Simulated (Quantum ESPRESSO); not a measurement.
# BAs (F-43m): modes at Γ and the response to a field, part 2 of 2

Which modes does BAs (F-43m) have at the zone centre?

Quantum ESPRESSO 7.5; DFT LDA, scalar-relativistic, plane waves, PseudoDojo norm-conserving pseudopotentials.

So far. Step 2 (A first look): A gap of 1.2 eV opens on this mesh, so the crystal is taken as an insulator; the start stands at -3.9 GPa. Step 4 (Self-consistent run for the response): The cell stands at -0.009 GPa, close enough for phonons. The relaxed cell has a = 4.732 Å (conventional setting).

**5. Zone-centre response**

At q = 0 one unit cell holds all displacements; symmetry groups them into irreducible representations that are solved one by one. The response to a field gives ε∞ and the Born charges, which polar modes need.

Input file ph.in:

```
phonons
 &inputph
    prefix='x',
    outdir='./tmp',
    fildyn='g.dyn',
    tr2_ph=1.0d-18,
    epsil=.true.,
 /
0.000000000000 0.000000000000 0.000000000000
```

On the command line:

```console
$ OMP_NUM_THREADS=1 mpirun -n 4 ph.x -nk 4 -in ph.in > ph.out
```

Output:

```text
[banners, grids, parts of the stress and lines that vanish by symmetry left out]
[banner, memory and clock lines left out]
Program PHONON v.7.5

     ./tmp/x.save/

     IMPORTANT: XC functional enforced from input :
     Exchange-correlation= PW
                           (   1   4   0   0   0   0   0)
     Any further DFT definition will be discarded
     Please, verify this is what you really want

     G-vector sticks info

     Reading collected, re-writing distributed wavefunctions in ./tmp/

     Number and degeneracy of irreps per q-point
       N         xq(1)         xq(2)         xq(3)   N irreps
       1   0.000000000   0.000000000   0.000000000       2
        3   3

     Calculation of q =    0.0000000   0.0000000   0.0000000

     phonons

     bravais-lattice index     =            0
     lattice parameter (alat)  =       6.3229  a.u.
     unit-cell volume          =     178.7491 (a.u.)^3
     number of atoms/cell      =            2
     number of atomic types    =            2
     kinetic-energy cut-off    =      88.0000  Ry
     charge density cut-off    =     352.0000  Ry
     convergence threshold     =      1.0E-18
     beta                      =       0.7000
     number of iterations used =            4
     Exchange-correlation= PW
                           (   1   4   0   0   0   0   0)

     celldm(1)=    6.32295  celldm(2)=    0.00000  celldm(3)=    0.00000
     celldm(4)=    0.00000  celldm(5)=    0.00000  celldm(6)=    0.00000

     crystal axes: (cart. coord. in units of alat)
               a(1) = ( -0.7071  0.0000  0.7071 )
               a(2) = (  0.0000  0.7071  0.7071 )
               a(3) = ( -0.7071  0.7071  0.0000 )

     reciprocal axes: (cart. coord. in units 2 pi/alat)
               b(1) = ( -0.7071 -0.7071  0.7071 )
               b(2) = (  0.7071  0.7071  0.7071 )
               b(3) = ( -0.7071  0.7071 -0.7071 )

     Atoms inside the unit cell:

     Cartesian axes

     site n.  atom      mass           positions (alat units)
        1  B      10.8100   tau(    1) = (    0.00000    0.00000    0.00000  )
        2  As     74.9216   tau(    2) = (   -0.35355    0.35355    0.35355  )

     Computing dynamical matrix for
                    q = (   0.0000000   0.0000000   0.0000000 )

     25 Sym.Ops. (with q -> -q+G )

     G cutoff =  356.4694  (  19891 G-vectors)     FFT grid: ( 40, 40, 40)
     number of k points=    29
                       cart. coord. in units 2pi/alat
        k(    1) = (   0.0000000   0.0000000   0.0000000), wk =   0.0039062
        k(    2) = (  -0.0883883   0.0883883  -0.0883883), wk =   0.0312500
        k(    3) = (  -0.1767767   0.1767767  -0.1767767), wk =   0.0312500
        [... further k-points left out ...]

     PseudoPot. # 1 for B  read from file:
     ./pseudo/B.upf
     Pseudo is Norm-conserving + core correction, Zval =  3.0
     Using radial grid of 1498 points,  4 beta functions with:
                l(1) =   0
                l(2) =   0
                l(3) =   1
                l(4) =   1

     PseudoPot. # 2 for As read from file:
     ./pseudo/As.upf
     Pseudo is Norm-conserving + core correction, Zval = 15.0
     Using radial grid of 1326 points,  6 beta functions with:
                l(1) =   0
                l(2) =   0
                l(3) =   1
                l(4) =   1
                l(5) =   2
                l(6) =   2

     Mode symmetry, T_d (-43m)  point group:

     Electric field:
     Dielectric constant
     Born effective charges as d Force / d E

     Atomic displacements:
     There are    2 irreducible representations

     Representation     1      3 modes -  To be done

     Representation     2      3 modes -  To be done

     Alpha used in Ewald sum =   2.8000

     Electric Fields Calculation

      iter #   1   av.it.:   8.0
      thresh= 1.000E-02 alpha_mix =  0.700 |ddv_scf|^2 =  9.278E-08

      iter #   2   av.it.:  14.6
      thresh= 3.046E-05 alpha_mix =  0.700 |ddv_scf|^2 =  3.835E-09

      iter #   3   av.it.:  15.1
      thresh= 6.193E-06 alpha_mix =  0.700 |ddv_scf|^2 =  2.763E-10

      iter #   4   av.it.:  14.8
      thresh= 1.662E-06 alpha_mix =  0.700 |ddv_scf|^2 =  2.630E-12

      iter #   5   av.it.:  14.5
      thresh= 1.622E-07 alpha_mix =  0.700 |ddv_scf|^2 =  1.330E-13

      iter #   6   av.it.:  14.6
      thresh= 3.647E-08 alpha_mix =  0.700 |ddv_scf|^2 =  5.759E-16

      iter #   7   av.it.:  14.5
      thresh= 2.400E-09 alpha_mix =  0.700 |ddv_scf|^2 =  2.933E-17

      iter #   8   av.it.:  14.8
      thresh= 5.416E-10 alpha_mix =  0.700 |ddv_scf|^2 =  3.106E-20

     End of electric fields calculation

          Dielectric constant in cartesian axis

          (      10.003353618       0.000000000      -0.000000000 )
          (       0.000000000      10.003353618      -0.000000000 )
          (       0.000000000      -0.000000000      10.003353618 )

          Effective charges (d Force / dE) in cartesian axis without acoustic sum rule applied (asr)

           atom    1  B     Mean Z*:       -0.57799
      Ex  (       -0.57799        0.00000       -0.00000 )
      Ey  (       -0.00000       -0.57799       -0.00000 )
      Ez  (        0.00000       -0.00000       -0.57799 )
           atom    2  As    Mean Z*:        0.49295
      Ex  (        0.49295       -0.00000        0.00000 )
      Ey  (       -0.00000        0.49295       -0.00000 )
      Ez  (       -0.00000       -0.00000        0.49295 )

          Effective charges Sum: Mean:       -0.08504
             -0.08504       -0.00000       -0.00000
             -0.00000       -0.08504       -0.00000
              0.00000       -0.00000       -0.08504

          Effective charges (d Force / dE) in cartesian axis with asr applied:
           atom    1  B     Mean Z*:       -0.53547
      E*x (       -0.53547        0.00000       -0.00000 )
      E*y (        0.00000       -0.53547       -0.00000 )
      E*z (        0.00000       -0.00000       -0.53547 )
           atom    2  As    Mean Z*:        0.53547
      E*x (        0.53547       -0.00000        0.00000 )
      E*y (       -0.00000        0.53547        0.00000 )
      E*z (       -0.00000        0.00000        0.53547 )

     Representation #   1 modes #   1   2   3

     Self-consistent Calculation

      iter #   1   av.it.:  10.9
      thresh= 1.000E-02 alpha_mix =  0.700 |ddv_scf|^2 =  6.854E-06

      iter #   2   av.it.:  15.3
      thresh= 2.618E-04 alpha_mix =  0.700 |ddv_scf|^2 =  1.024E-06

      iter #   3   av.it.:  14.9
      thresh= 1.012E-04 alpha_mix =  0.700 |ddv_scf|^2 =  1.072E-09

      iter #   4   av.it.:  14.7
      thresh= 3.274E-06 alpha_mix =  0.700 |ddv_scf|^2 =  2.374E-11

      iter #   5   av.it.:  13.8
      thresh= 4.873E-07 alpha_mix =  0.700 |ddv_scf|^2 =  4.943E-13

      iter #   6   av.it.:  14.7
      thresh= 7.030E-08 alpha_mix =  0.700 |ddv_scf|^2 =  4.127E-15

      iter #   7   av.it.:  13.9
      thresh= 6.424E-09 alpha_mix =  0.700 |ddv_scf|^2 =  1.369E-16

      iter #   8   av.it.:  14.6
      thresh= 1.170E-09 alpha_mix =  0.700 |ddv_scf|^2 =  8.232E-19

     End of self-consistent calculation

     Convergence has been achieved

     Representation #   2 modes #   4   5   6

     Self-consistent Calculation

      iter #   1   av.it.:   6.9
      thresh= 1.000E-02 alpha_mix =  0.700 |ddv_scf|^2 =  2.849E-08

      iter #   2   av.it.:  14.5
      thresh= 1.688E-05 alpha_mix =  0.700 |ddv_scf|^2 =  1.878E-10

      iter #   3   av.it.:  15.2
      thresh= 1.370E-06 alpha_mix =  0.700 |ddv_scf|^2 =  1.403E-11

      iter #   4   av.it.:  15.1
      thresh= 3.746E-07 alpha_mix =  0.700 |ddv_scf|^2 =  1.265E-12

      iter #   5   av.it.:  14.9
      thresh= 1.125E-07 alpha_mix =  0.700 |ddv_scf|^2 =  2.506E-15

      iter #   6   av.it.:  15.1
      thresh= 5.006E-09 alpha_mix =  0.700 |ddv_scf|^2 =  2.844E-17

      iter #   7   av.it.:  14.9
      thresh= 5.333E-10 alpha_mix =  0.700 |ddv_scf|^2 =  8.194E-19

     End of self-consistent calculation

     Convergence has been achieved

     Number of q in the star =    1
     List of q in the star:
          1   0.000000000   0.000000000   0.000000000

          Dielectric constant in cartesian axis

          (      10.003353618       0.000000000      -0.000000000 )
          (       0.000000000      10.003353618      -0.000000000 )
          (       0.000000000      -0.000000000      10.003353618 )

          Effective charges (d Force / dE) in cartesian axis without acoustic sum rule applied (asr)

           atom    1  B     Mean Z*:       -0.57799
      Ex  (       -0.57799        0.00000       -0.00000 )
      Ey  (       -0.00000       -0.57799       -0.00000 )
      Ez  (        0.00000       -0.00000       -0.57799 )
           atom    2  As    Mean Z*:        0.49295
      Ex  (        0.49295       -0.00000        0.00000 )
      Ey  (       -0.00000        0.49295       -0.00000 )
      Ez  (       -0.00000       -0.00000        0.49295 )

          Effective charges Sum: Mean:       -0.08504
             -0.08504       -0.00000       -0.00000
             -0.00000       -0.08504       -0.00000
              0.00000       -0.00000       -0.08504

          Effective charges (d Force / dE) in cartesian axis with asr applied:
           atom    1  B     Mean Z*:       -0.53547
      E*x (       -0.53547        0.00000       -0.00000 )
      E*y (        0.00000       -0.53547       -0.00000 )
      E*z (        0.00000       -0.00000       -0.53547 )
           atom    2  As    Mean Z*:        0.53547
      E*x (        0.53547       -0.00000        0.00000 )
      E*y (       -0.00000        0.53547        0.00000 )
      E*z (       -0.00000        0.00000        0.53547 )

     Diagonalizing the dynamical matrix

     q = (    0.000000000   0.000000000   0.000000000 )

 **************************************************************************
     freq (    1) =       0.099422 [THz] =       3.316369 [cm-1]
     freq (    2) =       0.099422 [THz] =       3.316369 [cm-1]
     freq (    3) =       0.099422 [THz] =       3.316369 [cm-1]
     freq (    4) =      21.012993 [THz] =     700.918010 [cm-1]
     freq (    5) =      21.012993 [THz] =     700.918010 [cm-1]
     freq (    6) =      21.012993 [THz] =     700.918010 [cm-1]
 **************************************************************************

     Mode symmetry, T_d (-43m)  point group:

     freq (   1-   3) =          3.3  [cm-1]   --> T_2  G_15 P_4   I+R
     freq (   4-   6) =        700.9  [cm-1]   --> T_2  G_15 P_4   I+R
```

It took 1.7 min on 4 MPI ranks of Arm Neoverse V1, shared host.

Numbers from this step:

```yaml
miss_of_the_charge_sum_rule: 0.08504 e
largest_acoustic_frequency_at_the_zone_centre_before_the_sum_rule: 3.32 cm⁻¹
highest_optical_zone_centre_mode_no_lo_to_term: 700.9 cm⁻¹
lowest_optical_zone_centre_mode: 700.9 cm⁻¹
mean_high_frequency_dielectric_constant: 10.00
largest_born_charge_in_size_third_of_the_trace: 0.578 e
```

Born charge (rows field, columns displacement), before the sum rule (e), principal values of the symmetric part by kind of site:

```tsv
atom	atoms with these values	low	middle	high	mean
B1	1	-0.5780	-0.5780	-0.5780	-0.5780
As2	1	0.4930	0.4930	0.4930	0.4930
```

In full for B1:

```
-0.5780  0.0000  0.0000
 0.0000 -0.5780  0.0000
 0.0000  0.0000 -0.5780
```

High-frequency dielectric tensor:

```
10.00  0.00  0.00
 0.00 10.00  0.00
 0.00  0.00 10.00
```

The acoustic modes at Γ come out as far as 3.3 cm⁻¹ from zero, where they should vanish, a small numerical error; the Born charges miss their sum rule by 0.085 e, too much: mesh or cutoff is short for the field response.

**6. Zone-centre analysis**

A rigid shift of the crystal must cost nothing, but grids and finite bases break this; the acoustic sum rule is imposed before the matrix is diagonalised again. With Born charges the intensities follow, and the static dielectric tensor.

Input file dynmat.in:

```
 &input
    fildyn='g.dyn',
    asr='simple',
    fileig='dynmat.eig',
    lperm=.true.,
 /
```

On the command line:

```console
$ dynmat.x -in dynmat.in > dynmat.out
```

Output:

```text
[banner, memory and clock lines left out]
Program DYNMAT v.7.5

     Reading Dynamical Matrix from file g.dyn
     ...Force constants read
     ...epsilon and Z* read
     A direction for q was not specified:TO-LO splitting will be absent

     Polarizability (A^3 units)
     multiply by 0.249930 for Clausius-Mossotti correction
        18.977620    0.000000    0.000000
         0.000000   18.977620   -0.000000
        -0.000000   -0.000000   18.977620

     IR activities are in (D/A)^2/amu units

# mode   [cm-1]    [THz]      IR
    1     -0.00   -0.0000    0.0000
    2     -0.00   -0.0000    0.0000
    3      0.00    0.0000    0.0000
    4    700.90   21.0126    0.7002
    5    700.90   21.0126    0.7002
    6    700.90   21.0126    0.7002

Electronic dielectric permittivity tensor (relative, adimensional)
        10.003354    0.000000    0.000000
         0.000000   10.003354   -0.000000
        -0.000000   -0.000000   10.003354

 ... with zone-center polar mode contributions
        10.118125   -0.000000    0.000000
        -0.000000   10.118125   -0.000000
         0.000000   -0.000000   10.118125
```

The job ended after 0.46 s (1 thread).

This step gave:

- mean static dielectric constant: 10.12

Unit eigenvectors of the mass-weighted matrix after the sum rule; no LO-TO term. The modes at Γ (shares of kinetic energy by element, %):

```tsv
mode	frequency (cm⁻¹)	symmetry	B %	As %
1	0.0	acoustic	13	87
2	0.0	acoustic	13	87
3	0.0	acoustic	13	87
4	700.9	T2	87	13
5	700.9	T2	87	13
6	700.9	T2	87	13
```

Displacements in mode 4 (700.9 cm⁻¹), the largest set to 1:
```
B1   0.00  0.00  1.00
As2  0.00  0.00 -0.14
```

Degenerate modes summed, no LO-TO term. Infrared lines, with heights relative to the strongest:

```tsv
position (cm⁻¹)	lines merged	label	IR intensity, relative
701	3	T2	100
```

Static dielectric tensor (ions relaxed, fixed cell):

```
10.12  0.00  0.00
 0.00 10.12  0.00
 0.00  0.00 10.12
```

The rule moves no optical mode by more than 0.1 cm⁻¹.

**7. The LO-TO splitting (1 0 0)**

A longitudinal polar mode sets up a macroscopic field that stiffens it; the term hangs on the direction from which q goes to zero.

Input file dynmat.in:

```
 &input
    fildyn='g.dyn',
    asr='simple',
    fileig='dynmat.eig',
    q(1)=1.0,
    q(2)=0.0,
    q(3)=0.0,
 /
```

On the command line:

```console
$ dynmat.x -in dynmat.in > dynmat.out
```

Output:

```text
[banner, memory and clock lines left out]
Program DYNMAT v.7.5

     Reading Dynamical Matrix from file g.dyn
     ...Force constants read
     ...epsilon and Z* read

     Polarizability (A^3 units)
     multiply by 0.249930 for Clausius-Mossotti correction
        18.977620    0.000000    0.000000
         0.000000   18.977620   -0.000000
        -0.000000   -0.000000   18.977620

     IR activities are in (D/A)^2/amu units

# mode   [cm-1]    [THz]      IR
    1     -0.00   -0.0000    0.0000
    2      0.00    0.0000    0.0000
    3      0.00    0.0000    0.0000
    4    700.90   21.0126    0.7002
    5    700.90   21.0126    0.7002
    6    704.91   21.1328    0.7002
```

Elapsed: 0.46 s, on 1 thread.

This step gave:

```
highest mode moved by the LO-TO term : 704.9 cm⁻¹
```

Zone-centre frequencies as printed; negative means imaginary. Modes:

```tsv
mode	frequency (cm⁻¹)
1	0
2	0
3	0
4	700.9
5	700.9
6	704.9
```

The field moves one mode, from 701 to 705 cm⁻¹; the others stay.

**8. Outcome**

```json
{"space group after relaxation": "F-43m", "volume per atom": "13.2 Å³", "gap on the k-mesh": "1.13 eV", "highest optical zone-centre mode (no LO-TO term)": "700.9 cm⁻¹", "highest mode moved by the LO-TO term (probably not converged in the k mesh)": "704.9 cm⁻¹", "mean high-frequency dielectric constant (probably not converged in the k mesh)": "10.0", "largest Born charge in size (third of the trace) (probably not converged in the k mesh)": "0.578 e", "mean static dielectric constant (probably not converged in the k mesh)": "10.1", "imaginary optical modes at the zone centre (no q mesh in this session)": "none"}
```

**Reading.** At the LDA level the optical modes of BAs (F-43m) at the zone centre (no LO-TO term) lie at 701 cm⁻¹. Along the directions run, the highest mode that the macroscopic field moves lies at 705 cm⁻¹. Lattice motion raises the mean dielectric constant from 10.00 to 10.12. The Born charges miss their sum rule by 0.085 e, a sign that the k mesh or the cutoff is short for the field response. ε∞, the Born charges and what follows from them are probably not converged in the k mesh. The Lyddane-Sachs-Teller relation holds: (ωLO/ωTO)² is 1.01 and ε₀/ε∞ is 1.01. These are harmonic frequencies at zero temperature: anharmonic shifts and linewidths and thermal expansion are left out.

[Host names and launcher messages were left out of these logs when they were recorded.]

[Logs are printed without paths, hosts, clocks, repeated set-up lines and the standing remarks that a program may print on its own settings, such as how far it seeks lower states.]

[Hosts, paths, dates, database ids (printed as entryN), source tags and the programs' standing remarks are cut or masked in the printed files.]
